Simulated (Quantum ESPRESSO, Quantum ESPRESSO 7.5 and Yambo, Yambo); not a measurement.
# CdSe (Cadmoselite): Bethe-Salpeter spectra with Yambo

How far does the k mesh set the exciton binding of CdSe (Cadmoselite)?

Method: PBE and many-body steps on it, plane waves, in Quantum ESPRESSO 7.5 and Yambo 5.3.0.

This is a report of a sequence of runs, with most program output left out.

The database entry behind the starting cell differs from later determinations by our own check (inner coordinate of an old entry), so it need not match the best structure at ambient conditions.

## (1) Set-up

The structure is hexagonal, space group P6_3mc (No. 186). The conventional cell has a = 4.300 Å, b = 4.300 Å, c = 7.020 Å, α = 90.00°, β = 90.00°, γ = 120.00°. Cd has 4 Se at 2.61 to 2.70 Å nearest. Nearest to Se lie 4 Cd at 2.61 to 2.70 Å. Farther neighbours and most contacts between anions are not listed.

The cell and positions come from the Crystallography Open Database and are kept as given unless a step says otherwise.

## (2) Empty states on the mesh, 3×3×2 mesh, 209 bands

This step: Quantum ESPRESSO 7.5; DFT, PBE, plane waves, norm-conserving pseudopotentials.

The sums over transitions need many empty states on a uniform mesh; this step solves for them.

Input file pw.in:

```
&control
  calculation = 'nscf'
  prefix = 'x'
  outdir = 'o'
  pseudo_dir = 'pseudo'
/
&system
  ibrav = 0
  nat = 4
  ntyp = 2
  ecutwfc = 104.0
  nbnd = 209
  force_symmorphic = .true.
/
&electrons
  conv_thr = 1e-9
  electron_maxstep = 80
  diago_full_acc = .true.
  diago_thr_init = 5e-6
/
ATOMIC_SPECIES
  Cd 112.41 Cd.upf
  Se 78.971 Se.upf
CELL_PARAMETERS angstrom
  4.3000000000 -0.0000000000 0.0000000000
  -2.1500000000 3.7239092363 0.0000000000
  0.0000000000 0.0000000000 7.0200000000
ATOMIC_POSITIONS crystal
  Cd 0.3333333333 0.6666666667 0.0000000000
  Cd 0.6666666667 0.3333333333 0.5000000000
  Se 0.3333333333 0.6666666667 0.3850000000
  Se 0.6666666667 0.3333333333 0.8850000000
K_POINTS automatic
  3 3 2 0 0 0
```

Started as:

```console
> OMP_NUM_THREADS=1 mpirun -n 16 pw.x -nk 4 -in pw.in > pw.out
```

Wall time 22 s (16 MPI ranks of Arm Neoverse V2, shared host); peak memory 1.8 GiB; 5.7 min of CPU time.

This step gave:

| Property | Result |
| --- | --- |
| gap | 0.7038 eV |
| k of the valence top | 0, 0, 0 |
| k of the conduction bottom | 0, 0, 0 |
| least direct gap | 0.7038 eV |
| k points computed | 6 |
| lowest point of the top converged band, above the valence top | 68.0740 eV |

On this mesh the gap is 0.704 eV.

The density comes from a self-consistent run that is not shown.

## (3) Conversion and set-up

This step: Yambo 5.3.0; conversion and set-up on PBE, plane waves, norm-conserving pseudopotentials.

The states are converted to the many-body program's format and the q mesh is built.

Started as:

```console
> (cd o/x.save; p2y > p2y.log; mv SAVE ../..); yambo > setup.log
```

## (4) Screening and self-energy, 3×3×2 mesh, 209 bands, screening to 129.3 eV

Now the one-shot GW correction: screening in the RPA, then the self-energy of the levels asked for.

This step: G0W0 on PBE, plane waves, norm-conserving pseudopotentials.

Input file gw1.in:

```
HF_and_locXC
gw0
dyson
ppa
em1d
rim_cut
RandQpts= 1000000
RandGvec= 1 RL
EXXRLvcs= 104 Ry
VXCRLvcs= 416 Ry
Chimod= "HARTREE"
% BndsRnXp
 1 | 209 |
%
NGsBlkXp= 9.5 Ry
% LongDrXp
 1 | 1 | 1 |
%
% GbndRnge
 1 | 209 |
%
DysSolver= "n"
ExtendOut
PPAPntXp= 27.21138 eV
% QPkrange
 1 | 1 | 43 | 46 |
%
```

Started as:

```console
> OMP_NUM_THREADS=1 mpirun -n 16 yambo -F gw1.in -J gw1 -C gw1 > gw1.log
```

Numbers from this step:

| Item | Value |
| --- | --- |
| G0W0 gap on the points computed | 1.285 eV |
| starting gap on the mesh | 0.7038 eV |
| k of the valence top | 0, 0, 0 |
| k of the conduction bottom | 0, 0, 0 |
| least direct G0W0 gap on the computed points | 1.285 eV |

The gap on the mesh goes from 0.70 eV to 1.28 eV, a correction of +0.58 eV.

The gap opens by 0.581 eV; the next steps shift the empty bands rigidly by 0.581 eV. The exciton steps add spin-orbit coupling, which this shift does not hold.

## (5) Empty states on the mesh, 3×3×2 mesh, 140 bands

This step: Quantum ESPRESSO 7.5; DFT, PBE with spin-orbit coupling, plane waves, norm-conserving pseudopotentials.

Edit pw.in of step 2 so:

```diff
@@ -11,4 +11,6 @@
   ecutwfc = 104.0
-  nbnd = 209
+  nbnd = 140
   force_symmorphic = .true.
+  noncolin = .true.
+  lspinorb = .true.
 /
```

Started as:

```console
> OMP_NUM_THREADS=1 mpirun -n 16 pw.x -nk 4 -in pw.in > pw.out
```

Wall time 17 s (16 MPI ranks); peak memory 2.2 GiB.

This step gave:

```yaml
gap: 0.5880 eV
k_of_the_valence_top: 0, 0, 0
k_of_the_conduction_bottom: 0, 0, 0
least_direct_gap: 0.5880 eV
k_points_computed: 6
lowest_point_of_the_top_converged_band_above_the_valence_top: 18.11 eV
```

On this mesh the gap is 0.588 eV.

The density comes from a self-consistent run that is not shown, made with spin-orbit coupling and fully relativistic files.

## (6) Conversion and set-up

This step: Yambo 5.3.0; conversion and set-up on PBE with spin-orbit coupling, plane waves, norm-conserving pseudopotentials.

Started as:

```console
> (cd o/x.save; p2y > p2y.log; mv SAVE ../..); yambo > setup.log
```

## (7) Excitons

Optical absorption needs the electron-hole interaction, solved here in a basis of vertical transitions on the mesh.

This step: Bethe-Salpeter equation on PBE with a scissors shift with spin-orbit coupling, plane waves, norm-conserving pseudopotentials.

Input file bse3.in:

```
optics
bss
bse
em1s
dipoles
rim_cut
RandQpts= 1000000
RandGvec= 1 RL
Chimod= "HARTREE"
BSKmod= "SEX"
BSEmod= "resonant"
BSSmod= "d"
BSENGexx= 20 Ry
BSENGBlk= 4 Ry
% BSEQptR
 1 | 1 |
%
% BSEBands
 77 | 92 |
%
% BEnRange
 0 | 3 | eV
%
% BDmRange
 0.1 | 0.1 | eV
%
BEnSteps= 61
% BLongDir
 1 | 0 | 0 |
%
% BndsRnXs
 53 | 140 |
%
NGsBlkXs= 4 Ry
% LongDrXs
 1 | 1 | 1 |
%
% KfnQP_E
 0.581 | 1.0 | 1.0 |
%
WRbsWF
FFTGvecs= 47 Ry
```

Started as:

```console
> OMP_NUM_THREADS=2 mpirun -n 8 yambo -F bse3.in -J bse3 -C bse3 > bse3.log
```

This step gave:

| Quantity | Value |
| --- | --- |
| transitions in the window | 864 |
| direct gap of the transition levels | 1.169 eV |
| lowest state | 1.095 eV |
| first strong exciton (over a fiftieth of the strongest listed) | 1.100 eV |
| binding of the lowest state below the direct gap | 0.07379 eV |
| Coulomb term of one mesh cell | 0.06331 eV |

The binding is 1.2 times the screened Coulomb term of one mesh cell (0.06 eV), so it is not shown settled.

The lowest state lies at 1.095 eV, 0.074 eV under the direct gap.

Lines within 3 meV are set at the lowest of them, and the highest group, which the list may cut short, is left out. Lines of the exciton spectrum (strongest = 100):

```csv
position (eV),lines merged,"strength, relative"
1.095,2,0.0
1.100,3,6.5
1.116,2,100
1.120,1,0.1
1.460,1,0.0
1.469,3,23
1.806,2,0.0
1.822,2,0.0
2.034,2,0.0
2.054,2,0.0
2.490,2,0.0
```

Field along x; broadening 0.1 eV; transition window only. Limits: finite bands, cutoff and mesh; mesh may overstate the screening; coarse k mesh; exciton not shown settled in the k mesh. Table of ε₂ by photon energy; read off at these points:

```csv
photon energy (eV),BSE,no electron-hole interaction
0.00,1.37,1.15
0.10,1.63,1.36
0.15,1.79,1.49
0.25,2.20,1.81
0.30,2.46,2.01
0.40,3.14,2.53
0.50,4.16,3.28
0.55,4.87,3.79
0.65,6.97,5.26
0.75,10.8,7.81
0.80,14.1,9.84
0.90,26.9,17.2
0.95,40.3,24.2
1.05,104,57.1
1.10,144,93.1
1.15,132,133
1.20,88.0,128
1.30,41.1,54.7
1.40,37.4,30.3
1.45,42.5,29.4
1.55,26.6,31.9
1.60,17.8,23.5
1.70,9.35,11.1
1.80,5.94,6.49
1.85,4.96,5.27
1.95,3.69,3.76
2.05,2.93,2.89
2.10,2.67,2.59
2.20,2.30,2.17
2.25,2.18,2.01
2.35,2.04,1.80
2.45,2.04,1.69
2.50,2.09,1.67
2.60,2.36,1.69
2.70,3.02,1.83
2.75,3.65,1.97
2.85,6.46,2.49
2.90,9.55,2.96
3.00,17.1,4.87
```

## (8) Empty states on the mesh, 3×3×4 mesh, 140 bands

This step: Quantum ESPRESSO 7.5; DFT, PBE with spin-orbit coupling, plane waves, norm-conserving pseudopotentials.

Edit pw.in of step 5 so:

```diff
@@ -35,2 +35,2 @@
 K_POINTS automatic
-  3 3 2 0 0 0
+  3 3 4 0 0 0
```

Started as:

```console
> OMP_NUM_THREADS=1 mpirun -n 16 pw.x -nk 4 -in pw.in > pw.out
```

The job ended after 27 s (16 MPI ranks; peak memory 2.2 GiB).

Numbers from this step:

| Item | Value |
| --- | --- |
| gap | 0.5880 eV |
| k of the valence top | 0, 0, 0 |
| k of the conduction bottom | 0, 0, 0 |
| least direct gap | 0.5880 eV |
| k points computed | 10 |
| lowest point of the top converged band, above the valence top | 18.11 eV |

On this mesh the gap is 0.588 eV.

## (9) Conversion and set-up

This step: Yambo 5.3.0; conversion and set-up on PBE with spin-orbit coupling, plane waves, norm-conserving pseudopotentials.

Started as:

```console
> (cd o/x.save; p2y > p2y.log; mv SAVE ../..); yambo > setup.log
```

## (10) k mesh (3×3×4)

This step: Bethe-Salpeter equation on PBE with a scissors shift with spin-orbit coupling, plane waves, norm-conserving pseudopotentials.

bse5.in is the same as bse3.in of step 7.

Started as:

```console
> OMP_NUM_THREADS=2 mpirun -n 8 yambo -F bse5.in -J bse5 -C bse5 > bse5.log
```

This step gave:

```
transitions in the window                                      : 1728
direct gap of the transition levels                            : 1.169 eV
lowest state                                                   : 1.083 eV
first strong exciton (over a fiftieth of the strongest listed) : 1.088 eV
binding of the lowest state below the direct gap               : 0.08606 eV
Coulomb term of one mesh cell                                  : 0.08479 eV
```

The binding is 1.0 times the screened Coulomb term of one mesh cell (0.08 eV), so it is not shown settled.

The lowest state lies at 1.083 eV, 0.086 eV under the direct gap.

## (11) Empty states on the mesh, 6×6×4 mesh, 140 bands

This step: Quantum ESPRESSO 7.5; DFT, PBE with spin-orbit coupling, plane waves, norm-conserving pseudopotentials.

Edit pw.in of step 8 so:

```diff
@@ -35,2 +35,2 @@
 K_POINTS automatic
-  3 3 4 0 0 0
+  6 6 4 0 0 0
```

Started as:

```console
> OMP_NUM_THREADS=1 mpirun -n 16 pw.x -nk 4 -in pw.in > pw.out
```

Run time: 53 s. Hardware: 16 MPI ranks; peak memory 2.2 GiB.

This step gave:

- gap: 0.5880 eV
- k of the valence top: 0, 0, 0
- k of the conduction bottom: 0, 0, 0
- least direct gap: 0.5880 eV
- k points computed: 24
- lowest point of the top converged band, above the valence top: 18.11 eV

On this mesh the gap is 0.588 eV.

## (12) Conversion and set-up

This step: Yambo 5.3.0; conversion and set-up on PBE with spin-orbit coupling, plane waves, norm-conserving pseudopotentials.

Started as:

```console
> (cd o/x.save; p2y > p2y.log; mv SAVE ../..); yambo > setup.log
```

## (13) k mesh (6×6×4)

This step: Bethe-Salpeter equation on PBE with a scissors shift with spin-orbit coupling, plane waves, norm-conserving pseudopotentials.

bse7.in, as its differences from bse5.in of step 10:

```diff
@@ -18,3 +18,3 @@
 % BSEBands
- 77 | 92 |
+ 81 | 91 |
 %
```

Started as:

```console
> OMP_NUM_THREADS=2 mpirun -n 8 yambo -F bse7.in -J bse7 -C bse7 > bse7.log
```

Numbers from this step:

```
transitions in the window                                      : 3456
direct gap of the transition levels                            : 1.169 eV
lowest state                                                   : 1.056 eV
first strong exciton (over a fiftieth of the strongest listed) : 1.057 eV
binding of the lowest state below the direct gap               : 0.1134 eV
Coulomb term of one mesh cell                                  : 0.1346 eV
```

The binding is 0.84 times the screened Coulomb term of one mesh cell (0.13 eV), so it is not shown settled.

The lowest state lies at 1.056 eV, 0.113 eV under the direct gap.

Field along x; broadening 0.1 eV; transition window only. Limits: finite bands, cutoff and mesh; exciton not shown settled in the k mesh. Table of ε₂ by photon energy; read off at these points:

```csv
photon energy (eV),BSE,no electron-hole interaction
0.00,0.229,0.174
0.15,0.297,0.219
0.30,0.405,0.287
0.45,0.595,0.398
0.55,0.815,0.516
0.70,1.50,0.841
0.85,3.71,1.65
1.00,14.3,4.57
1.05,19.1,7.21
1.15,10.9,16.7
1.30,4.36,6.92
1.45,4.64,3.79
1.55,2.32,4.11
1.70,1.17,1.56
1.85,0.979,0.898
2.00,1.34,0.812
2.15,3.44,1.23
2.30,3.29,3.08
2.40,4.43,2.47
2.45,4.34,2.42
2.55,3.82,3.10
2.70,3.49,3.18
2.85,3.53,2.50
3.00,3.95,2.34
```

The window of bands is narrower than in the first exciton run, so this row is not like for like with it.

The program warns that the window of bands cuts a degenerate level, which breaks the symmetry of states and spectrum.

## (14) Empty states on the mesh, 9×9×6 mesh, 140 bands

This step: Quantum ESPRESSO 7.5; DFT, PBE with spin-orbit coupling, plane waves, norm-conserving pseudopotentials.

Edit pw.in of step 11 so:

```diff
@@ -35,2 +35,2 @@
 K_POINTS automatic
-  6 6 4 0 0 0
+  9 9 6 0 0 0
```

Started as:

```console
> OMP_NUM_THREADS=1 mpirun -n 16 pw.x -nk 4 -in pw.in > pw.out
```

Elapsed: 2.2 min, on 16 MPI ranks; peak memory 2.2 GiB.

Numbers from this step:

* gap: 0.5880 eV
* k of the valence top: 0, 0, 0
* k of the conduction bottom: 0, 0, 0
* least direct gap: 0.5880 eV
* k points computed: 62
* lowest point of the top converged band, above the valence top: 18.11 eV

On this mesh the gap is 0.588 eV.

## (15) Conversion and set-up

This step: Yambo 5.3.0; conversion and set-up on PBE with spin-orbit coupling, plane waves, norm-conserving pseudopotentials.

Started as:

```console
> (cd o/x.save; p2y > p2y.log; mv SAVE ../..); yambo > setup.log
```

## (16) k mesh (9×9×6)

This step: Bethe-Salpeter equation on PBE with a scissors shift with spin-orbit coupling, plane waves, norm-conserving pseudopotentials.

bse9.in, as its differences from bse7.in of step 13:

```diff
@@ -18,3 +18,3 @@
 % BSEBands
- 81 | 91 |
+ 85 | 91 |
 %
```

Started as:

```console
> OMP_NUM_THREADS=2 mpirun -n 8 yambo -F bse9.in -J bse9 -C bse9 > bse9.log
```

Numbers from this step:

```yaml
transitions_in_the_window: 5832
direct_gap_of_the_transition_levels: 1.169 eV
lowest_state: 1.057 eV
first_strong_exciton_over_a_fiftieth_of_the_strongest_listed: 1.058 eV
binding_of_the_lowest_state_below_the_direct_gap: 0.1117 eV
coulomb_term_of_one_mesh_cell: 0.1314 eV
```

The binding is 0.85 times the screened Coulomb term of one mesh cell (0.13 eV), so it is not shown settled.

The lowest state lies at 1.057 eV, 0.112 eV under the direct gap.

Field along x; broadening 0.1 eV; transition window only. Limits: finite bands, cutoff and mesh; exciton not shown settled in the k mesh. ε₂ against photon energy; read off at these points:

```csv
photon energy (eV),BSE,no electron-hole interaction
0.00,0.0931,0.0692
0.10,0.108,0.0787
0.20,0.127,0.0907
0.30,0.153,0.107
0.40,0.190,0.128
0.50,0.246,0.158
0.60,0.337,0.204
0.70,0.501,0.277
0.85,1.19,0.519
0.95,2.78,0.944
1.05,5.93,2.16
1.15,3.37,4.97
1.25,1.46,3.21
1.35,0.884,1.35
1.45,0.737,0.768
1.55,0.844,0.597
1.65,1.39,0.631
1.75,2.42,0.952
1.85,2.42,1.74
1.95,3.30,1.64
2.05,2.49,2.27
2.15,2.49,2.07
2.30,2.59,1.81
2.40,3.53,1.79
2.50,2.69,2.64
2.60,2.91,2.52
2.70,2.10,2.39
2.80,1.87,2.05
2.90,2.13,1.52
3.00,2.80,1.42
```

The window of bands is narrower than in the first exciton run, so this row is not like for like with it.

The program warns that the window of bands cuts a degenerate level, which breaks the symmetry of states and spectrum.

## (17) Spectrum in a wider window

Input file bse10.in:

```
optics
bss
bse
em1s
dipoles
rim_cut
RandQpts= 1000000
RandGvec= 1 RL
Chimod= "HARTREE"
BSKmod= "SEX"
BSEmod= "resonant"
BSSmod= "h"
BSENGexx= 20 Ry
BSENGBlk= 4 Ry
% BSEQptR
 1 | 1 |
%
% BSEBands
 85 | 99 |
%
% BEnRange
 0 | 6 | eV
%
% BDmRange
 0.1 | 0.1 | eV
%
BEnSteps= 121
% BLongDir
 1 | 0 | 0 |
%
% BndsRnXs
 53 | 140 |
%
NGsBlkXs= 4 Ry
% LongDrXs
 1 | 1 | 1 |
%
% KfnQP_E
 0.581 | 1.0 | 1.0 |
%
BSHayTrs= -0.02
FFTGvecs= 47 Ry
```

Started as:

```console
> OMP_NUM_THREADS=2 mpirun -n 8 yambo -F bse10.in -J bse10,bse9_W -C bse10 > bse10.log
```

Numbers from this step:

```yaml
transitions_in_the_window: 21384
direct_gap_of_the_transition_levels: 1.169 eV
```

Field along x; broadening 0.1 eV; transition window only. Limits: finite bands, cutoff and mesh; exciton not shown settled in the k mesh. ε₂ against photon energy; read off at these points:

```csv
photon energy (eV),BSE,no electron-hole interaction
0.00,0.103,0.0760
0.15,0.127,0.0914
0.30,0.165,0.114
0.50,0.260,0.166
0.65,0.422,0.244
0.80,0.873,0.418
0.95,2.83,0.954
1.05,6.02,2.17
1.15,3.42,4.98
1.30,1.12,2.03
1.45,0.770,0.779
1.60,1.08,0.602
1.80,2.48,1.34
1.95,3.44,1.66
2.10,2.40,2.49
2.25,2.71,1.66
2.40,3.75,1.81
2.45,3.35,2.08
2.60,3.14,2.54
2.75,2.02,2.43
2.90,2.41,1.56
3.10,5.20,1.64
3.15,5.51,1.98
3.25,4.08,3.17
3.40,3.69,3.32
3.55,2.67,3.19
3.75,4.89,2.15
3.90,6.32,3.04
4.05,6.09,3.95
4.20,5.40,4.17
4.40,3.97,5.53
4.55,4.05,5.02
4.65,4.55,4.50
4.70,4.32,4.80
4.85,3.78,5.45
5.05,2.43,5.36
5.20,1.90,4.23
5.35,1.39,3.55
5.50,1.14,2.58
5.70,1.36,1.81
5.85,2.26,1.41
6.00,3.55,1.43
```

The program warns that the window of bands cuts a degenerate level, which breaks the symmetry of states and spectrum.

## (18) The runs together

```csv
run,mesh,transitions,broadening (eV),direct gap (eV),lowest state (eV),binding (eV),mesh cell's term (eV),tallest peak (eV),height
excitons,3×3×2,864,0.1,1.169,1.095,0.074,0.063,1.10,144
k mesh (3×3×4),3×3×4,1728,0.1,1.169,1.083,0.086,0.085,1.10,80.0
k mesh (6×6×4),6×6×4,3456,0.1,1.169,1.056,0.113,0.135,1.05,19.1
k mesh (9×9×6),9×9×6,5832,0.1,1.169,1.057,0.112,0.131,1.05,5.93
spectrum in a wider window,9×9×6,21384,0.1,1.169,-,-,-,3.90,6.32
```

## (19) Results

- excitons: lowest state 1.095 eV (not settled in the k mesh)
- k mesh (3×3×4): lowest state 1.083 eV (not settled in the k mesh)
- k mesh (6×6×4): lowest state 1.056 eV (not settled in the k mesh)
- k mesh (9×9×6): lowest state 1.057 eV (not settled in the k mesh)
- spectrum in a wider window: tallest peak 3.9 eV

In words: On the 3×3×2 mesh the lowest exciton lies at 1.095 eV, 0.074 eV below the direct gap; one cell of the mesh carries a screened Coulomb term of 0.06 eV by a cubic estimate, rough for this lattice, so this binding is not shown settled. That state is dark or weak; the first strong one lies at 1.100 eV. Bindings below are those of the lowest state. k mesh (3×3×4), against «excitons (3×3×2)»: the lowest state moves by −0.012 eV. k mesh (6×6×4), against «k mesh (3×3×4)»: the lowest state moves by −0.027 eV (keys changed: BSEBands, the mesh and the band window). k mesh (9×9×6), against «k mesh (6×6×4)»: the lowest state stays within 0.01 eV (keys changed: BSEBands, the mesh and the band window). Spectrum in a wider window, against «k mesh (9×9×6)»: the tallest peak goes from 1.05 eV to 3.90 eV (keys changed: BSEBands, BSSmod, BSHayTrs, BEnSteps, BEnRange and the band window). Lines within a few meV of each other can be one level split by numerical noise, or distinct levels. Screening is static and electronic alone, and only transitions inside the band window count. The 3×3×2 mesh is coarse for this cell, which bears on the long-range parts of exchange and screening. The RPA ε∞ on this mesh reaches over 25; with a narrow direct gap a coarse mesh can overstate it, and the correction is then too small.

[Paths, hosts, dates, memory and timing lines, banners, echoed tables and standing remarks are left out of the program output.]

[Logs are printed without paths, hosts, clocks, repeated set-up lines and the standing remarks that a program may print on its own settings, such as how far it seeks lower states.]

[Runs of the session that timed out or met a known fault of the program may be left out.]

[Hosts, paths, dates, database ids (printed as entryN), source tags and the programs' standing remarks are cut or masked in the printed files.]
